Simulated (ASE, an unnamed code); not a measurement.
# A ladder of settings on NaH9C4O7 (P-1) (84 atoms), part 2 of 3

Aim: see how far forces, energy, pressure and gap of NaH9C4O7 (P-1) (84 atoms) move when the settings change, and what each change costs. A setting counts as converged where the r.m.s. difference of forces stays under 1 % of the r.m.s. force.

unnamed code; Kohn-Sham DFT, PBE+D3(BJ), PAW (set soft_2), plane waves.

So far. Step 3 (Γ point alone): Forces differ from the reference by 23 meV/Å r.m.s., 4.9 % of their size, over a tolerance of 1 %; the energy by +2.6 meV/atom and the pressure by +0.046 GPa. The setting is coarser than the default on purpose. Step 4 (Own harder PAW set (930 eV)): Forces differ from the reference by 8.9 meV/Å r.m.s., 1.9 % of their size; the pressure by -0.029 GPa. It took 32 s and 12 cycles; the reference's time can't be set against it, since the two runs asked for unlike analyses.

### 5. Cutoff 300 eV

The basis is cut, and this run measures the price in accuracy. It goes from 420 to 300 eV.

This step: Kohn-Sham DFT, PBE+D3(BJ), PAW (set soft_2), plane waves (unnamed code).

The input, input.yaml:

```yaml
crystal:
  lattice:
    - [11.912, 0.0, 0.0]
    - [-1.13193, 6.29098, 0.0]
    - [-0.30376, -2.8479, 10.85864]
  atoms:
    [... the 84 atom lines of step 2 ...]
kpoints:
  mp_grid: { grid: [1, 2, 1] }
hamiltonian:
  xc: pbe
  dispersion: d3bj
scf:
  occupations: { method: gaussian, width: 0.025 }
output:
  forces: true
  stress: true
  populations: true
  dos:
    method: { smearing: { sigma: 0.08 } }
    de: 0.1
    projected: { site_lists: { C: [C], H: [H], Na: [Na], O: [O] } }
  eigenvalues: true
basis:
  ecutwfc: "300 eV"
```

Launch:

```console
dft run input.yaml --threads 4 --pin off --max-ram 8192MiB --backend cpu --events-out ev --progress --plain --runs-dir out
```

Numbers of over 12 decimals in the logs are rounded to 6 here.

Log:

```text
Warning: basis.ecutwfc = 300 eV is below the records' recommended 420 eV, and the density's cutoff is lower with it unless basis.ecutrho_ratio is high enough to keep the records' density cutoff: compare with a run at a higher cutoff
[...]
Crystal: 84 atoms, lattice volume = 813.726 Å³
Basis set: ecut = 300 eV, 9569 PW (Γ), exchange–correlation on 144×80×128 points (8 copies of the dense FFT grid, shifted against one another)
Bands: 236, of which v1, the nominal top of the filled ones, is band 152 counted from 1 (151 counted from 0)
Symmetry: 4 space group operations
[...]
k-points: 2
[...]
SCF iter   1: F=—  HF=-26417.314672 eV  |F-HF|=—  |Δ(HF+E_count)|=         —  Δρ=1.68e-2  dr2=1.06e0  ethr=1.77e-3  ⟨swp⟩=6.0  Hψ=2122  notcnv=0  defer=32
[...]
SCF iter  11: F=-26417.095802 eV  HF=-26417.095802 eV  |F-HF|=4.48e-9  |Δ(HF+E_count)|=   2.73e-8  Δρ=9.66e-7  dr2=7.54e-9  ethr=3.29e-11  ⟨swp⟩=4.0  Hψ=1247  notcnv=0
SCF 1 converged in 11 iterations: F = -26417.095802 eV  dr2 = 7.54e-9
[...]
SCF converged after 11 iterations
Free energy (F): -26417.095802 eV
[...]
Internal energy: -26417.095802 eV  (E = F + TS)
E sigma→0 (E₀):  -26417.095802 eV
Fermi energy:    1.273722 eV
[...]
--- Forces (eV/Å), atoms counted from 1 ---
  atom   1  Na     0.02912658     0.05878437     0.08986009
  atom   2  Na    -0.02912658    -0.05878437    -0.08986009
  atom   3  H     -0.26734475    -0.05532871    -1.15808299
  atom   4  H      0.26734475     0.05532871     1.15808299
  atom   5  H     -0.10046654     0.18843980     0.25366729
  atom   6  H      0.10046654    -0.18843980    -0.25366729
  atom   7  H     -0.20767255    -0.02642825    -0.00573212
  atom   8  H      0.20767255     0.02642825     0.00573212
  atom   9  H      0.13997762     0.06776489    -0.12725442
  atom  10  H     -0.13997762    -0.06776489     0.12725442
  atom  11  H      0.12361278    -0.12564219    -0.10756657
  atom  12  H     -0.12361278     0.12564219     0.10756657
  atom  13  H     -0.09804443     0.05381265    -0.20330325
  atom  14  H      0.09804443    -0.05381265     0.20330325
[...]
atom  83  O      0.01545672     0.59580248     0.16790732
  atom  84  O     -0.01545672    -0.59580248    -0.16790732
  max |Σ_I F_I| component: 8.88e-16 eV/Å
--- Stress (GPa, compression-positive) ---
        2.722463       0.030776       0.534072
        0.030776      -0.135571      -0.335650
        0.534070      -0.335650       5.707182
  P = ⅓ Tr σ = 2.7647 GPa (27.647 kbar)
--- Band table (eV) ---
[...]
--- Löwdin populations: 84 sites ---
  site symbol       q [e]
     0     Na      8.2298
     1     Na      8.2298
     2      H      0.6190
[...]
83      O      6.7552
  spilling = 0.009898 (of n_electrons = 304.000000)
```

The job ended after 5.8 s (4 threads of Intel Xeon Platinum 8488C (Sapphire Rapids), shared host; peak memory 1.4 GiB).

The program notes that the cutoff lies under the one recommended for these potentials.

Forces differ from the reference by 83 meV/Å r.m.s., 18 % of their size, far over a tolerance of 1 %; the energy by +200 meV/atom, the pressure by +0.54 GPa and the gap by +0.0057 eV. The setting is coarser than the default on purpose.

### 6. Functional HSE06+D3(BJ)

HSE06 mixes in a quarter of exact exchange at short range, which counters self-interaction, at a higher cost. Besides, the parameters of the dispersion term change with the functional.

This step: Kohn-Sham DFT, HSE06+D3(BJ), PAW (set soft_2), plane waves (unnamed code).

input.yaml, the sections that differ from step 5:

```yaml
hamiltonian:
  xc: hse06
  dispersion: d3bj
output:
  forces: true
  stress: true
  populations: intrinsic
  dos:
    method: { smearing: { sigma: 0.15 } }
    de: 0.1
    projected: { site_lists: { C: [C], H: [H], Na: [Na], O: [O] } }
  eigenvalues: true
# crystal, kpoints, scf: as in step 5
# basis: removed
```

Log:

```text
Warning: output.stress: scf.convergence.dr2_threshold = 1e-7 eV (the SCF's general default) is looser than the 1.6e-9 eV advised for a printed stress (1e-10 eV for each atom of the cell: 84, of which 16 are counted). What an SCF threshold leaves in a stress goes as its square root, and in the free energy as the threshold itself, and one threshold admits the most on a small cell: [...]
Warning: output.stress: scf.exx.energy_threshold = 1e-6 eV is looser than the 1.6e-7 eV advised for a stress under a hybrid functional (1e-8 eV for each atom of the cell: 84, of which 16 are counted). Every SCF of the exchange loop can meet its threshold on dr2 while the loop round them stops early: [...]
exact exchange: scf.exx.singularity resolves to wigner_seitz, which cuts the screened interaction at the faces of the exchange supercell's Wigner-Seitz cell, so that each pair interacts once, at the shortest of its separations (the periodic images that this leaves out come, [...]
[...]
Crystal: 84 atoms, lattice volume = 813.726 Å³
Basis set: ecut = 420 eV, 15905 PW (Γ), exchange–correlation on 160×90×160 points (8 copies of the dense FFT grid, shifted against one another)
Bands: 236, of which v1, the nominal top of the filled ones, is band 152 counted from 1 (151 counted from 0)
Symmetry: 4 space group operations
[...]
k-points: 2
[...]
SCF iter   1: F=—  HF=-26433.604298 eV  |F-HF|=—  |Δ(HF+E_count)|=         —  Δρ=5.53e-3  dr2=6.51e-1  ethr=1.77e-3  ⟨swp⟩=13.5  Hψ=2492  notcnv=0
[...]
iter 5 solved again at ethr=3.06e-7 eV; its pass at ethr=3.81e-6 eV (dr2=9.30e-4 eV) is discarded
SCF iter   5: F=-26433.354600 eV  HF=-26433.354839 eV  |F-HF|=2.39e-4  |Δ(HF+E_count)|=   1.81e-3  Δρ=4.45e-4  dr2=8.76e-4  ethr=3.06e-7  ⟨swp⟩=3.0  Hψ=1600  notcnv=0
SCF 1 stopped early in 5 iterations: F = -26433.354600 eV  dr2 = 8.76e-4
[...]
Exchange kernel: α = 0.2500, screened, ω = 0.2079 Å⁻¹, Wigner–Seitz truncation, v(0) = 974.7391 eV·Å³, q-mesh 1×2×1, nearest image of the exchange supercell L = 11.23 Å, pair-density grid 60×36×54, without the augmentation charges, whose exchange is taken in its separable form by FFT convolution over the k-point mesh (sized by the pseudopotential files, [...]
Frozen-core exchange: fock
SCF iter   1: F=—  HF=-26428.881183 eV  |F-HF|=—  |Δ(HF+E_count)|=         —  Δρ=8.23e-3  dr2=4.41e-1  ethr=2.88e-6  ⟨swp⟩=12.0  Hψ=2487  notcnv=0
[...]
SCF iter   7: F=—  HF=-26428.829097 eV  |F-HF|=—  |Δ(HF+E_count)|=   4.05e-4  Δρ=8.26e-5  dr2=4.66e-5  ethr=2.18e-7  ⟨swp⟩=4.0  Hψ=987  notcnv=0
SCF iter   8: F=-26428.829089 eV  HF=-26428.829088 eV  |F-HF|=1.10e-6  |Δ(HF+E_count)|=   9.33e-6  Δρ=2.68e-5  dr2=1.84e-5  ethr=1.02e-8  ⟨swp⟩=3.5  Hψ=1050  notcnv=0
SCF 2 stopped early in 8 iterations: F = -26428.829089 eV  dr2 = 1.84e-5
  Residual-converged pass: ⟨swp⟩=4.0  Hψ=1084  notcnv=0  max |occ|·‖R‖ = 6.5e-6 eV (tolerance 6.7e-6 eV)  dr2=1.84e-5  dr2_onsite=2.14e-7  max |Δocc| = 0.0e0
hybrid outer 1: dexx = +1.095e-1 eV, tail = 2.61e-4 eV
[...]
Frozen-core exchange: fock
SCF iter   1: F=—  HF=-26428.829513 eV  |F-HF|=—  |Δ(HF+E_count)|=         —  Δρ=7.22e-5  dr2=4.00e-5  ethr=4.29e-7  ⟨swp⟩=8.5  Hψ=1277  notcnv=0
[...]
SCF iter   5: F=—  HF=-26428.829507 eV  |F-HF|=—  |Δ(HF+E_count)|=   8.42e-8  Δρ=2.93e-6  dr2=4.87e-8  ethr=1.56e-11  ⟨swp⟩=8.0  Hψ=1366  notcnv=0
SCF iter   6: F=-26428.829507 eV  HF=-26428.829507 eV  |F-HF|=6.86e-9  |Δ(HF+E_count)|=   1.03e-8  Δρ=9.60e-7  dr2=7.91e-9  ethr=1.55e-11  ⟨swp⟩=3.0  Hψ=939  notcnv=0
SCF 3 converged in 6 iterations: F = -26428.829507 eV  dr2 = 7.91e-9
[...]
hybrid outer 2: dexx = +3.625e-6 eV, tail = 9.12e-8 eV, Δε = 2.74e-3 eV (about 5.90e-5 eV left of the loop's levels), ΔF = 1.68e-2 eV/Å (tail 1.60e-3)
[...]
Frozen-core exchange: fock
SCF iter   1: F=—  HF=-26428.829507 eV  |F-HF|=—  |Δ(HF+E_count)|=         —  Δρ=2.01e-6  dr2=1.57e-8  ethr=1.50e-10  ⟨swp⟩=11.5  Hψ=1447  notcnv=0
[...]
SCF iter   2: F=-26428.829507 eV  HF=-26428.829507 eV  |F-HF|=8.22e-10  |Δ(HF+E_count)|=   3.97e-9  Δρ=7.25e-7  dr2=2.13e-9  ethr=5.61e-12 (applied; sched 4.56e-12)  ⟨swp⟩=3.0  Hψ=957  notcnv=0
SCF 4 converged in 2 iterations: F = -26428.829507 eV  dr2 = 2.13e-9
[...]
hybrid SCF converged: 3 outer / 16 inner (+5 warm-up), last move |dexx| = 3.34e-9 eV, tail = 4.48e-9 eV
Stability not checked: this state was not tested for a lower state beside it, because the functional holds exact exchange (a hybrid, or Hartree-Fock), whose exchange loop this test does not read (fock_operator; see scf.lower_state_search)
Free energy (F): -26428.829507 eV
Frozen-core exchange: fock
[...]
Internal energy: -26428.829507 eV  (E = F + TS)
E sigma→0 (E₀):  -26428.829507 eV
Fermi energy:    0.829780 eV
[...]
Σ components = -26428.829507   (vs F -26428.829507, Δ=-3.64e-12)
--- Forces (eV/Å), atoms counted from 1 ---
  atom   1  Na     0.04063883     0.05733164     0.09431460
  atom   2  Na    -0.04063883    -0.05733164    -0.09431460
  atom   3  H     -0.21740121    -0.09920319    -0.69196415
  atom   4  H      0.21740121     0.09920319     0.69196415
[...]
atom  84  O      0.12413507    -0.04425052    -0.25391792
  max |Σ_I F_I| component: 2.22e-16 eV/Å
--- Stress (GPa, compression-positive) ---
       -1.798222       0.095982       0.269392
        0.095983      -1.145125      -0.258688
        0.269390      -0.258689      -0.644239
  P = ⅓ Tr σ = -1.1959 GPa (-11.959 kbar)
--- Band table (eV) ---
[...]
--- intrinsic populations: 84 sites ---
  site symbol       q [e]
     0     Na      8.2150
     1     Na      8.2150
     2      H      0.6178
[...]
83      O      6.8313
  spilling = 0.000000 (of n_electrons = 304.000000)
```

The job ended after 3.7 min (4 threads; peak memory 4.5 GiB).

The program notes that the exchange threshold is loose for the stress and the SCF threshold is loose for the stress.

Forces differ from the reference by 395 meV/Å r.m.s., 84 % of their size; the pressure by -3.4 GPa and the gap by +1.7 eV. It took 3.7 min and 21 cycles; the reference's time can't be set against it, since the two runs asked for unlike analyses.

The run gave:

```yaml
free_energy: -26428.8295 eV
free_energy_per_atom: -314.6289 eV/atom
scf_cycles: 21
pressure: -1.196 GPa
r_m_s_force_component: 0.315 eV/Å
longest_force: 0.9478 eV/Å
fermi_energy: 0.8298 eV
spacing_of_highest_filled_and_lowest_empty_level: 4.754 eV
```

Length of the force by element and coordination:

| element | coordination | atoms | mean length of the force (eV/Å) | spread | least | most |
| --- | --- | --- | --- | --- | --- | --- |
| C | all | 16 | 0.541 | 0.0859 | 0.406 | 0.622 |
| H | all | 36 | 0.538 | 0.225 | 0.205 | 0.948 |
| Na | all | 4 | 0.118 | 0 | 0.118 | 0.118 |
| O | all | 28 | 0.475 | 0.239 | 0.228 | 0.876 |
| O | 1 | 8 | 0.381 | 8.0e-4 | 0.38 | 0.382 |
| O | 2 | 8 | 0.552 | 0.324 | 0.228 | 0.876 |
| O | 3 | 4 | 0.362 | 0 | 0.362 | 0.362 |
| O | 4 | 8 | 0.547 | 0.261 | 0.286 | 0.808 |

Intrinsic-atomic-orbital charges by element and coordination:

```
element  coordination  atoms  mean charge (e)  spread   least    most
      C           all     16            0.178   0.386  -0.218   0.568
      H           all     36            0.347   0.076   0.198   0.392
     Na           all      4            0.785       0   0.785   0.785
      O           all     28           -0.660   0.139  -0.831  -0.515
      O             1      8           -0.562  0.0054  -0.567  -0.557
      O             2      8           -0.519  0.0042  -0.523  -0.515
      O             3      4           -0.807       0  -0.807  -0.807
      O             4      8           -0.824  0.0072  -0.831  -0.817
```

Density of states as counts of states in windows of 1 eV (from the Fermi level), total and the larger projections:

```csv
from (eV),to (eV),total,O p,C p,H s,O s
-14,-13,7.9,0.7,3.4,0.5,0.7
-13,-12,2.2,1.1,0.3,0.3,0.2
-12,-11,5.9,3.2,0.7,0.9,0.5
-11,-10,8.0,2.1,4.2,0.5,0.4
-10,-9,12.2,7.2,1.3,2.5,0.7
-9,-8,28.4,16.3,4.2,5.2,1.8
-8,-7,18.2,10.5,5.5,0.7,1.2
-7,-6,21.4,10.2,7.5,2.4,0.6
-6,-5,24.2,17.9,2.1,1.6,1.9
-5,-4,8.5,6.9,0.5,0.3,0.6
-4,-3,33.4,30.0,2.6,0.1,0.1
-3,-2,37.9,30.3,6.2,0.6,0.1
-2,2,0.0,0.0,0.0,0.0,0.0
2,3,6.7,1.7,4.8,0.0,0.0
3,4,1.3,0.3,0.9,0.0,0.0
4,5,0.1,0.0,0.0,0.0,0.0
```

Between -26 and -14 eV lie 88 more states.

The levels nearest the highest filled one (over half full), pooled over k-points and spins:

```csv
level less the highest filled one (eV),occupation
-0.0845,2
-0.0775,2
-0.0713,2
-0.0699,2
-0.0055,2
0,2
4.75,0
4.98,0
5.08,0
5.10,0
5.13,0
5.23,0
```

### 7. Functional RPBE+D3(BJ)

This functional strengthens the gradient correction of exchange, which tends to weaken binding against PBE. Besides, the parameters of the dispersion term change with the functional.

This step: Kohn-Sham DFT, RPBE+D3(BJ), PAW (set soft_2), plane waves (unnamed code).

Changes to input.yaml since step 6:

```diff
@@ -10,3 +10,3 @@
 hamiltonian:
-  xc: hse06
+  xc: rpbe
   dispersion: d3bj
```

Log:

```text
[...]
Crystal: 84 atoms, lattice volume = 813.726 Å³
Basis set: ecut = 420 eV, 15905 PW (Γ), exchange–correlation on 160×90×160 points (8 copies of the dense FFT grid, shifted against one another)
Bands: 236, of which v1, the nominal top of the filled ones, is band 152 counted from 1 (151 counted from 0)
Symmetry: 4 space group operations
[...]
k-points: 2
[...]
SCF iter   1: F=—  HF=-26529.898748 eV  |F-HF|=—  |Δ(HF+E_count)|=         —  Δρ=6.61e-3  dr2=6.81e-1  ethr=1.77e-3  ⟨swp⟩=6.0  Hψ=2123  notcnv=0  defer=20
[...]
SCF iter   9: F=—  HF=-26529.645270 eV  |F-HF|=—  |Δ(HF+E_count)|=   1.13e-6  Δρ=6.02e-6  dr2=2.60e-7  ethr=3.36e-10  ⟨swp⟩=2.0  Hψ=600  notcnv=0  defer=160
SCF iter  10: F=-26529.645271 eV  HF=-26529.645271 eV  |F-HF|=4.48e-9  |Δ(HF+E_count)|=   1.38e-7  Δρ=2.82e-6  dr2=5.13e-8  ethr=3.29e-11  ⟨swp⟩=13.5  Hψ=3078  notcnv=0
SCF 1 converged in 10 iterations: F = -26529.645271 eV  dr2 = 5.13e-8
[...]
SCF converged after 10 iterations
Free energy (F): -26529.645271 eV
[...]
Internal energy: -26529.645271 eV  (E = F + TS)
E sigma→0 (E₀):  -26529.645271 eV
Fermi energy:    1.462834 eV
[...]
Σ components = -26529.645271   (vs F -26529.645271, Δ=0.00e0)
--- Forces (eV/Å), atoms counted from 1 ---
  atom   1  Na     0.06079279    -0.01272367     0.21023331
  atom   2  Na    -0.06079279     0.01272367    -0.21023331
  atom   3  H     -0.30229511    -0.05749963    -1.04310729
  atom   4  H      0.30229511     0.05749963     1.04310729
[...]
atom  84  O     -0.00955011    -0.58325631    -0.18855150
  max |Σ_I F_I| component: 6.59e-16 eV/Å
--- Stress (GPa, compression-positive) ---
        1.946862      -0.049368       0.620743
       -0.049368      -0.346225      -0.234800
        0.620740      -0.234800       5.142435
  P = ⅓ Tr σ = 2.2477 GPa (22.477 kbar)
--- Band table (eV) ---
[...]
--- intrinsic populations: 84 sites ---
  site symbol       q [e]
     0     Na      8.2230
     1     Na      8.2230
     2      H      0.6308
[...]
83      O      6.8190
  spilling = 0.000000 (of n_electrons = 304.000000)
```

It took 8.3 s on 4 threads; peak memory 2 GiB.

Forces differ from the reference by 82 meV/Å r.m.s., 17 % of their size; the pressure by +0.026 GPa and the gap by +0.034 eV.

### 8. Cutoff 500 eV

The basis is enlarged, to see how much basis error the reference still holds. It goes from 420 to 500 eV.

This step: Kohn-Sham DFT, PBE+D3(BJ), PAW (set soft_2), plane waves (unnamed code).

Changes to input.yaml since step 7:

```diff
@@ -10,3 +10,3 @@
 hamiltonian:
-  xc: rpbe
+  xc: pbe
   dispersion: d3bj
@@ -17,3 +17,3 @@
   stress: true
-  populations: intrinsic
+  populations: true
   dos:
@@ -23 +23,3 @@
   eigenvalues: true
+basis:
+  ecutwfc: "500 eV"
```

Log:

```text
[...]
Crystal: 84 atoms, lattice volume = 813.726 Å³
Basis set: ecut = 500 eV, 20671 PW (Γ), exchange–correlation on 180×96×180 points (8 copies of the dense FFT grid, shifted against one another)
Bands: 236, of which v1, the nominal top of the filled ones, is band 152 counted from 1 (151 counted from 0)
Symmetry: 4 space group operations
[...]
k-points: 2
[...]
SCF iter   1: F=—  HF=-26434.479999 eV  |F-HF|=—  |Δ(HF+E_count)|=         —  Δρ=5.67e-3  dr2=6.45e-1  ethr=1.77e-3  ⟨swp⟩=6.0  Hψ=2120  notcnv=0  defer=36
[...]
SCF iter   9: F=—  HF=-26434.221935 eV  |F-HF|=—  |Δ(HF+E_count)|=   1.28e-6  Δρ=7.67e-6  dr2=3.73e-7  ethr=4.73e-10  ⟨swp⟩=2.0  Hψ=608  notcnv=0  defer=160
SCF iter  10: F=-26434.221935 eV  HF=-26434.221935 eV  |F-HF|=2.55e-8  |Δ(HF+E_count)|=   1.50e-7  Δρ=2.69e-6  dr2=5.35e-8  ethr=3.29e-11  ⟨swp⟩=13.5  Hψ=3160  notcnv=0
SCF 1 converged in 10 iterations: F = -26434.221935 eV  dr2 = 5.35e-8
[...]
SCF converged after 10 iterations
Free energy (F): -26434.221935 eV
[...]
Internal energy: -26434.221935 eV  (E = F + TS)
E sigma→0 (E₀):  -26434.221935 eV
Fermi energy:    1.268382 eV
[...]
Σ components = -26434.221935   (vs F -26434.221935, Δ=0.00e0)
--- Forces (eV/Å), atoms counted from 1 ---
  atom   1  Na     0.02936386     0.05858483     0.08656583
  atom   2  Na    -0.02936386    -0.05858483    -0.08656583
  atom   3  H     -0.25774654    -0.05758127    -1.13985685
  atom   4  H      0.25774654     0.05758127     1.13985685
[...]
atom  84  O     -0.02075269    -0.61730998    -0.18286885
  max |Σ_I F_I| component: 4.44e-16 eV/Å
--- Stress (GPa, compression-positive) ---
        1.966848      -0.026455       0.568727
       -0.026454      -0.192627      -0.298863
        0.568724      -0.298864       4.822198
  P = ⅓ Tr σ = 2.1988 GPa (21.988 kbar)
--- Band table (eV) ---
[...]
--- Löwdin populations: 84 sites ---
  site symbol       q [e]
     0     Na      8.2330
     1     Na      8.2330
     2      H      0.6239
[...]
83      O      6.7408
  spilling = 0.010150 (of n_electrons = 304.000000)
```

Wall time 11 s (4 threads); peak memory 2.5 GiB.

Forces differ from the reference by 5.1 meV/Å r.m.s., 1.1 % of their size, over a tolerance of 1 %; the energy by -3.7 meV/atom and the pressure by -0.022 GPa. This is the tighter run, so the reference isn't converged in this setting (nor is this run shown to be).

[end of part 2 of 3]

[Logs are printed without paths, hosts, clocks, repeated set-up lines and the standing remarks that a program may print on its own settings, such as how far it seeks lower states.]

[Hosts, paths, dates, database ids (printed as entryN), source tags and the programs' standing remarks are cut or masked in the printed files.]
